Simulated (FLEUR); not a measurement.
# Anisotropy of Mn3AgN with FLEUR

Aim: the anisotropy of Mn3AgN from single passes in the potential of one collinear state.

Main program and level: FLEUR MaX-R8.1; LDA (VWN); all-electron FLAPW, Dirac cores, scalar-relativistic bands.

Most raw output is cut from this account.

### Step 1. Starting point

It takes space group Pm-3m (No. 221, cubic). Conventional cell: a = 4.020 Å, b = 4.020 Å, c = 4.020 Å, α = 90.00°, β = 90.00°, γ = 90.00°. Nearest to Mn lie 2 N at 2.01 Å. Nearest to Ag lie 12 Mn at 2.84 Å. N has 6 Mn at 2.01 Å nearest. Farther neighbours and most contacts between anions are not listed.

As a file:

```cif
data_structure
_symmetry_space_group_name_H-M 'Pm-3m'
_symmetry_Int_Tables_number 221
_cell_length_a 4.0195
_cell_length_b 4.0195
_cell_length_c 4.0195
_cell_angle_alpha 90.000
_cell_angle_beta 90.000
_cell_angle_gamma 90.000
_cell_volume 64.94
loop_
_atom_site_label
_atom_site_type_symbol
_atom_site_symmetry_multiplicity
_atom_site_Wyckoff_symbol
_atom_site_fract_x
_atom_site_fract_y
_atom_site_fract_z
_atom_site_occupancy
Mn1 Mn 3 c 0.00000 0.50000 0.50000 1
Ag1 Ag 1 a 0.00000 0.00000 0.00000 1
N1 N 1 b 0.50000 0.50000 0.50000 1
```

### Step 2. Reference state

The force theorems are single passes in this state's potential, so it has to be converged first.

No symmetry is used, so that later steps may turn the spins freely; k and −k are joined. inpgen writes inp.xml from crystal.txt; cutoffs, mixing, functional, smearing and local orbitals are then set in the file. The k list scf (kpts.xml, not shown) is a Γ-centred 6×6×6 mesh; where the ranks do not divide the number of points, some are split in two of half the weight.

The input, inp.xml:

```
<?xml version="1.0" encoding="UTF-8" standalone="no"?>
<fleurInput fleurInputVersion="0.39">
   <comment>
      Mn3AgN
   </comment>
   <calculationSetup>
      <cutoffs Kmax="4.4" Gmax="13.2" GmaxXC="13.2" numbands="0"/>
      <scfLoop itmax="90" minDistance="0.00002" maxIterBroyd="15" imix="Anderson" alpha="0.05" precondParam="0.0" spinf="2.0" sdNocoIR="T"/>
      <coreElectrons ctail="F" frcor="F" kcrel="0" coretail_lmax="0"/>
      <xcFunctional name="vwn" relativisticCorrections="F"/>
      <magnetism jspins="2" l_noco="F" l_ss="F">
         <qss>0.0 0.0 0.0</qss>
         <mtNocoParams l_mperp="F" l_mtNocoPot="F" l_relaxSQA="F" mag_mixing_scheme="0" mix_RelaxWeightOffD="1.0" l_constrained="F" mix_constr="1.0"/>
         <sourceFreeMag l_sourceFree="F" l_scaleMag="F" mag_scale="1.0"/>
      </magnetism>
      <soc l_soc="F" theta="0.0" phi="0.0" spav="F"/>
      <expertModes spex="0" secvar="F"/>
      <geometryOptimization l_f="F" forcealpha="1.0" forcemix="BFGS" epsdisp="0.00001" epsforce="0.00001"/>
      <ldaU l_linMix="F" mixParam="0.05" spinf="1.0"/>
   </calculationSetup>
   <cell>
      <bzIntegration valenceElectrons="67.0" mode="hist" fermiSmearingEnergy="0.00110248">
         <kPointListSelection listName="scf"/>
         <xi:include xmlns:xi="http://www.w3.org/2001/XInclude" href="kpts.xml"> </xi:include>
      </bzIntegration>
      <xi:include xmlns:xi="http://www.w3.org/2001/XInclude" href="sym.xml"> </xi:include>
      <bulkLattice scale="1.0">
         <bravaisMatrix>
            <row-1>    7.5957541578296990     0.0000000000000000     0.0000000000000000</row-1>
            <row-2>    0.0000000000000000     7.5957541578296990     0.0000000000000000</row-2>
            <row-3>    0.0000000000000000     0.0000000000000000     7.5957541578296990</row-3>
         </bravaisMatrix>
      </bulkLattice>
   </cell>
   <atomSpecies>
      <species name="Manganese 3.501" element="Mn" atomicNumber="25">
         <mtSphere radius="2.37" gridPoints="783" logIncrement="0.016"/>
         <atomicCutoffs lmax="8" lnonsphr="6"/>
         <electronConfig flipSpins="F">
            <coreConfig>(1s1/2) (2s1/2) (2p1/2) (2p3/2)</coreConfig>
            <valenceConfig>(3s1/2) (3p1/2) (3p3/2) (4s1/2) (3d3/2) (3d5/2)</valenceConfig>
            <stateOccupation state="(3d3/2)" spinUp="1.2505" spinDown="0.7495"/>
            <stateOccupation state="(3d5/2)" spinUp="3.0" spinDown="0.0"/>
         </electronConfig>
         <energyParameters s="4" p="4" d="3" f="4"/>
         <lo type="SCLO" l="0" n="3" eDeriv="0"/>
         <lo type="SCLO" l="1" n="3" eDeriv="0"/>
      </species>
      <species name="Silver (Ag)" element="Ag" atomicNumber="47">
         <mtSphere radius="2.8" gridPoints="925" logIncrement="0.014"/>
         <atomicCutoffs lmax="10" lnonsphr="8"/>
         <electronConfig flipSpins="F">
            <coreConfig>(1s1/2) (2s1/2) (2p1/2) (2p3/2) (3s1/2) (3p1/2) (3p3/2) (4s1/2) (3d3/2) (3d5/2)</coreConfig>
            <valenceConfig>(4p1/2) (4p3/2) (5s1/2) (4d3/2) (4d5/2)</valenceConfig>
            <stateOccupation state="(5s1/2)" spinUp="0.500000" spinDown="0.500000"/>
         </electronConfig>
         <energyParameters s="5" p="5" d="4" f="4"/>
         <lo type="SCLO" l="1" n="4" eDeriv="0"/>
      </species>
      <species name="Nitrogen (N)" element="N" atomicNumber="7">
         <mtSphere radius="1.34" gridPoints="443" logIncrement="0.023"/>
         <atomicCutoffs lmax="6" lnonsphr="4"/>
         <electronConfig flipSpins="F">
            <coreConfig>(1s1/2)</coreConfig>
            <valenceConfig>(2s1/2) (2p1/2) (2p3/2)</valenceConfig>
            <stateOccupation state="(2p1/2)" spinUp="0.500000" spinDown="0.500000"/>
            <stateOccupation state="(2p3/2)" spinUp="1.000000" spinDown="1.000000"/>
         </electronConfig>
         <energyParameters s="2" p="2" d="3" f="4"/>
      </species>
   </atomSpecies>
   <atomGroups>
      <atomGroup species="Manganese 3.501">
         <relPos label="                   1">.0000000000 1.000/2.000 1.000/2.000</relPos>
         <force calculate="T" relaxXYZ="TTT"/>
         <nocoParams  alpha="0.0" beta="0.0"/>
      </atomGroup>
      <atomGroup species="Manganese 3.501">
         <relPos label="                   2">1.000/2.000 .0000000000 1.000/2.000</relPos>
         <force calculate="T" relaxXYZ="TTT"/>
         <nocoParams  alpha="0.0" beta="0.0"/>
      </atomGroup>
      <atomGroup species="Manganese 3.501">
         <relPos label="                   3">1.000/2.000 1.000/2.000 .0000000000</relPos>
         <force calculate="T" relaxXYZ="TTT"/>
         <nocoParams  alpha="0.0" beta="0.0"/>
      </atomGroup>
      <atomGroup species="Silver (Ag)">
         <relPos label="                   4">.0000000000 .0000000000 .0000000000</relPos>
         <force calculate="T" relaxXYZ="TTT"/>
         <nocoParams  alpha="0.0" beta="0.0"/>
      </atomGroup>
      <atomGroup species="Nitrogen (N)">
         <relPos label="                   5">1.000/2.000 1.000/2.000 1.000/2.000</relPos>
         <force calculate="T" relaxXYZ="TTT"/>
         <nocoParams  alpha="0.0" beta="0.0"/>
      </atomGroup>
   </atomGroups>
   <output dos="F" band="F" slice="F">
      <bandDOS minEnergy="-.5*Htr" maxEnergy="0.5*Htr" sigma="0.015" storeEVData="T"/>
      <plotting iplot="0" polar="F">
         <plot TwoD="T" vec1="  1.0  0.0  0.0" vec2="  0.0  1.0  0.0" vec3="  0.0  0.0  1.0" zero="  0.0  0.0  0.0" file="plot"/>
      </plotting>
      <moessbauerParams electricFieldGradient="F" isomerShift="F" coreHyperfine="F" valenceHyperfine="F"/>
   </output>
</fleurInput>
```

The input, crystal.txt:

```
Mn3AgN
&input film=F cartesian=F /
4.01950000000  0.00000000000  0.00000000000
0.00000000000  4.01950000000  0.00000000000
0.00000000000  0.00000000000  4.01950000000
1.8897261246
1.0 1.0 1.0

5
25 0.00000000000  0.50000000000  0.50000000000 : 3.501
25 0.50000000000  0.00000000000  0.50000000000 : 3.501
25 0.50000000000  0.50000000000  0.00000000000 : 3.501
47 0.00000000000  0.00000000000  0.00000000000
7 0.50000000000  0.50000000000  0.50000000000

&kpt div1=6 div2=6 div3=6 gamma=T /
```

The run is started by

```bash
> OMP_NUM_THREADS=1 inpgen -f crystal.txt -nosym -noco > inpgen.log  # inp.xml is then edited as shown
> OMP_NUM_THREADS=1 mpirun -n 4 fleur_MPI > fleur.log
```

Wall time 11 min (4 MPI ranks of Arm Neoverse V1, shared host); peak memory 1.1 GiB.

Spin moment in the muffin-tin sphere by atom:

```
atom  spin moment in the muffin-tin sphere (μB)
 Mn1                                       3.19
 Mn2                                       3.19
 Mn3                                       3.19
 Ag4                                       0.02
  N5                                      -0.07
```

This step gave:

```
free energy                                                       : -240453.3136 eV
program's band gap on this mesh (in a metal only a level spacing) : 1.00e-9 eV
magnetization                                                     : 9.697 μB
final state                                                       : ferromagnetic, with opposed induced moments
```

After 27 cycles the largest moment stands at 3.19 μB.

### Step 3. Energy against the direction of the moments, rung 1

Anisotropy is a small difference, so it is taken from sums over occupied states at a frozen potential, where most errors cancel.

One pass with spin–orbit coupling for each direction, from the saved density. Inversion lets half of the mesh serve, which the program's warning doesn't know. The k list mae (kpts.xml, not shown) is a Γ-centred 11×11×11 mesh.

Changes to inp.xml since step 2:

```diff
@@ -6,4 +6,4 @@
    <calculationSetup>
-      <cutoffs Kmax="4.4" Gmax="13.2" GmaxXC="13.2" numbands="0"/>
-      <scfLoop itmax="90" minDistance="0.00002" maxIterBroyd="15" imix="Anderson" alpha="0.05" precondParam="0.0" spinf="2.0" sdNocoIR="T"/>
+      <cutoffs Kmax="4.4" Gmax="13.2" GmaxXC="13.2" numbands="107"/>
+      <scfLoop itmax="1" minDistance="0.00002" maxIterBroyd="15" imix="Anderson" alpha="0.05" precondParam="0.0" spinf="2.0" sdNocoIR="T"/>
       <coreElectrons ctail="F" frcor="F" kcrel="0" coretail_lmax="0"/>
@@ -15,3 +15,3 @@
       </magnetism>
-      <soc l_soc="F" theta="0.0" phi="0.0" spav="F"/>
+      <soc l_soc="T" theta="0.0" phi="0.0" spav="F"/>
       <expertModes spex="0" secvar="F"/>
@@ -22,3 +22,3 @@
       <bzIntegration valenceElectrons="67.0" mode="hist" fermiSmearingEnergy="0.00110248">
-         <kPointListSelection listName="scf"/>
+         <kPointListSelection listName="mae"/>
          <xi:include xmlns:xi="http://www.w3.org/2001/XInclude" href="kpts.xml"> </xi:include>
@@ -105,2 +105,5 @@
    </output>
+   <forceTheorem>
+      <MAE theta="0.0 0.9553166 1.5707963" phi="0.0 0.7853982 0.7853982"/>
+   </forceTheorem>
 </fleurInput>
```

The run is started by

```bash
> OMP_NUM_THREADS=1 mpirun -n 4 fleur_MPI -warn_only > fleur.log
```

Wall time 8.7 min (4 MPI ranks); peak memory 3.5 GiB; 35 min of CPU time.

Anisotropy energies, by row:

```
 axis       x       y       z  band energy less the first axis' (meV a cell)
[001]       0       0       1                                              0
[111]  0.5774  0.5774  0.5774                                       -1.63e-4
[110]  0.7071  0.7071       0                                       -1.36e-4
```

Indices are those of the standard conventional cell; x, y, z give the same directions in the axes of the input.

### Step 4. Anisotropy by the force theorem, rung 2

A second rung shows how far the first can be trusted.

The k list mae (kpts.xml, not shown) is a Γ-centred 8×8×8 mesh.

Changes to inp.xml since step 3:

```diff
@@ -6,3 +6,3 @@
    <calculationSetup>
-      <cutoffs Kmax="4.4" Gmax="13.2" GmaxXC="13.2" numbands="107"/>
+      <cutoffs Kmax="4.4" Gmax="13.2" GmaxXC="13.2" numbands="207"/>
       <scfLoop itmax="1" minDistance="0.00002" maxIterBroyd="15" imix="Anderson" alpha="0.05" precondParam="0.0" spinf="2.0" sdNocoIR="T"/>
```

The job ended after 5.7 min (4 MPI ranks; peak memory 2.8 GiB).

Anisotropy energies, by row:

```
 axis       x       y       z  band energy less the first axis' (meV a cell)
[001]       0       0       1                                              0
[111]  0.5774  0.5774  0.5774                                        0.00185
[110]  0.7071  0.7071       0                                       0.001986
```

### Step 5. What came out

```json
{"reference state": "ferromagnetic, with opposed induced moments", "largest sphere moment": "3.19 μB", "easy direction of those tried": "not resolved", "energy along [111] less [001], force theorem": "0.00185 meV a primitive cell"}
```

In words: The lowest directions differ by less than these runs resolve; shape anisotropy is not included. The difference for the second direction goes from -1.6e-4 meV (mesh 11×11×11, 107 states, 35 min of CPU time) to 0.0019 meV (mesh 8×8×8, 207 states, 23 min). The state was typed, and no other order was converged beside it, so it need not be the ground state.

[Logs and program files are shortened in this print: banners, set-up blocks, solver, clock and traceback lines can be left out without a mark of their own.]

[Logs are printed without paths, hosts, clocks, repeated set-up lines and the standing remarks that a program may print on its own settings, such as how far it seeks lower states.]

[Hosts, paths, dates, database ids (printed as entryN), source tags and the programs' standing remarks are cut or masked in the printed files.]

[Where a cell is said to come from a database of computed structures, the database is the Materials Project.]
